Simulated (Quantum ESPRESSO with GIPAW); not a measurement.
# Octahedral tilting in SrZrO3 seen by 91Zr

Starting from the cubic perovskite, neighbouring octahedra are turned by θ about [001] in opposite senses, in all three directions (tilt system a⁰a⁰c⁻). The cell and the cations are held, so the in-plane bonds lengthen as 1/cos θ. GIPAW with PBEsol and plane-wave PAW files from pslibrary 1.0.0 recipes (Zr spn, Sr spn, O n), cutoffs 55 and 330 Ry, a 5×5×5 mesh in every shielding run (Quantum ESPRESSO with GIPAW, a patched development version), without spin-orbit coupling. The atoms are held where the series puts them. The cells were built for this series from an entry of the Crystallography Open Database, taken as a prototype, and need not be stable phases.

One member of the series, SrZrO3 (I4/mcm) at 6 °, as used in the shielding run:

```
Zr Sr O
1.0
     0.00000    4.12000    4.12000
     4.12000    0.00000    4.12000
     4.12000    4.12000    0.00000
Zr Sr O
2 2 6
Direct
  0.00000 0.00000 0.00000
  0.50000 0.50000 0.50000
  0.25000 0.25000 0.25000
  0.75000 0.75000 0.75000
  0.77628 0.22372 0.27628
  0.27628 0.72372 0.22372
  0.25000 0.25000 0.75000
  0.22372 0.77628 0.72372
  0.72372 0.27628 0.77628
  0.75000 0.75000 0.25000
```

| angle θ (°) | θ² (deg²) | mean bond at Zr (Å) | σ_iso of Zr (ppm) |
| --- | --- | --- | --- |
| 0 | 0.00 | 2.0600 | 1459.46 |
| 1.5 | 2.25 | 2.0605 | 1459.85 |
| 3 | 9.00 | 2.0619 | 1460.92 |
| 4.5 | 20.25 | 2.0642 | 1462.64 |
| 6 | 36.00 | 2.0676 | 1464.89 |
| 7.5 | 56.25 | 2.0719 | 1467.51 |
| 9 | 81.00 | 2.0771 | 1470.27 |
| 10.5 | 110.25 | 2.0834 | ? |
| 12 | 144.00 | 2.0907 | 1474.94 |

**Task.** Fit σ_iso of Zr against x, the square of the angle in deg²; judge whether a straight line is enough, and predict the withheld row (x = 110.25 deg²).

1. The 8 known rows give Σx = 348.75, Σy = 11720.48, Σx² = 32253.1875 and Σxy = 512818.1100.

2. Slope b = (nΣxy − ΣxΣy)/(nΣx² − (Σx)²) = 0.11017 and intercept a = (Σy − bΣx)/n = 1460.26 ppm.

3. Residuals y − a − bx, in the order of the table: -0.80, -0.66, -0.33, +0.15, +0.67, +1.06, +1.09, -1.18 ppm; r.m.s. 0.82 ppm, R² = 0.975. They bend, and a quadratic term takes most of them away: y = 1459.4590 + 0.1660596 x − 4.06325e-4 x², r.m.s. 0.015 ppm.

4. At x = 110.25 deg², inside the fitted range, the line gives 1472.40 ppm and the parabola 1472.83 ppm.

5. The run gives 1472.88 ppm. The line misses by -0.48 ppm, the parabola by -0.05 ppm; that is 3.5 times the r.m.s. of the parabola. Verdict: a line is not enough; the parabola both fits and predicts better.

Between neighbouring rows of the full table the slope is +1.7 ppm for 10 deg² of θ² at the low end and +0.61 at the high end. Turning by −θ gives the same structure shifted by one cell, so a mean over an element is even in θ: hence the fit against θ². The macroscopic shape term is left out. It is common to all sites of a cell; for a sphere, judged roughly from the xx and yy parts of the valence susceptibility, it lies between 5.4 and 6.0 ppm in these runs.

Measured cost of this study's runs, whether or not they are used above (PBEsol, SrZrO3, 10 atoms, cutoff 55 Ry), on shared hosts:

| program | run | k-mesh | hardware | runs | wall time |
| --- | --- | --- | --- | --- | --- |
| Quantum ESPRESSO's pw.x | SCF | 4×4×4 | 4 MPI ranks of AMD EPYC (Zen 3) | 2 | 3.5 to 4 min each |
| Quantum ESPRESSO's pw.x | SCF | 5×5×5 | 4 MPI ranks of AMD EPYC (Zen 3) | 2 | 6.1 to 7.6 min each |
| Quantum ESPRESSO's gipaw.x | NMR shieldings | 5×5×5 | 4 MPI ranks of AMD EPYC (Zen 3) | 2 | 40 min each |
| Quantum ESPRESSO's pw.x | SCF | 4×4×4 | 4 MPI ranks of Arm Neoverse V1 | 5 | 1.8 to 3.4 min each |
| Quantum ESPRESSO's pw.x | SCF | 5×5×5 | 4 MPI ranks of Arm Neoverse V1 | 5 | 2.5 to 4.6 min each |
| Quantum ESPRESSO's gipaw.x | NMR shieldings | 5×5×5 | 4 MPI ranks of Arm Neoverse V1 | 5 | 14 to 26 min each |
| Quantum ESPRESSO's pw.x | SCF | 4×4×4 | 4 MPI ranks of AMD EPYC 7B13 (Zen 3) | 1 | 1.8 min |
| Quantum ESPRESSO's pw.x | SCF | 5×5×5 | 4 MPI ranks of AMD EPYC 7B13 (Zen 3) | 1 | 3.4 min |
| Quantum ESPRESSO's gipaw.x | NMR shieldings | 5×5×5 | 4 MPI ranks of AMD EPYC 7B13 (Zen 3) | 1 | 15 min |
| Quantum ESPRESSO's pw.x | SCF | 4×4×4 | 4 MPI ranks of Arm Neoverse V2 | 1 | 1.8 min |
| Quantum ESPRESSO's pw.x | SCF | 5×5×5 | 4 MPI ranks of Arm Neoverse V2 | 1 | 4.5 min |
| Quantum ESPRESSO's gipaw.x | NMR shieldings | 5×5×5 | 4 MPI ranks of Arm Neoverse V2 | 1 | 20 min |

Each time is that of one step. Some steps read the files of earlier runs, which need not all be listed here.

[Logs are printed without paths, hosts, clocks, repeated set-up lines and the standing remarks that a program may print on its own settings, such as how far it seeks lower states.]

[Hosts, paths, dates, database ids (printed as entryN), source tags and the programs' standing remarks are cut or masked in the printed files.]

[This study's Quantum ESPRESSO runs used a patched development version (8.0dev).]
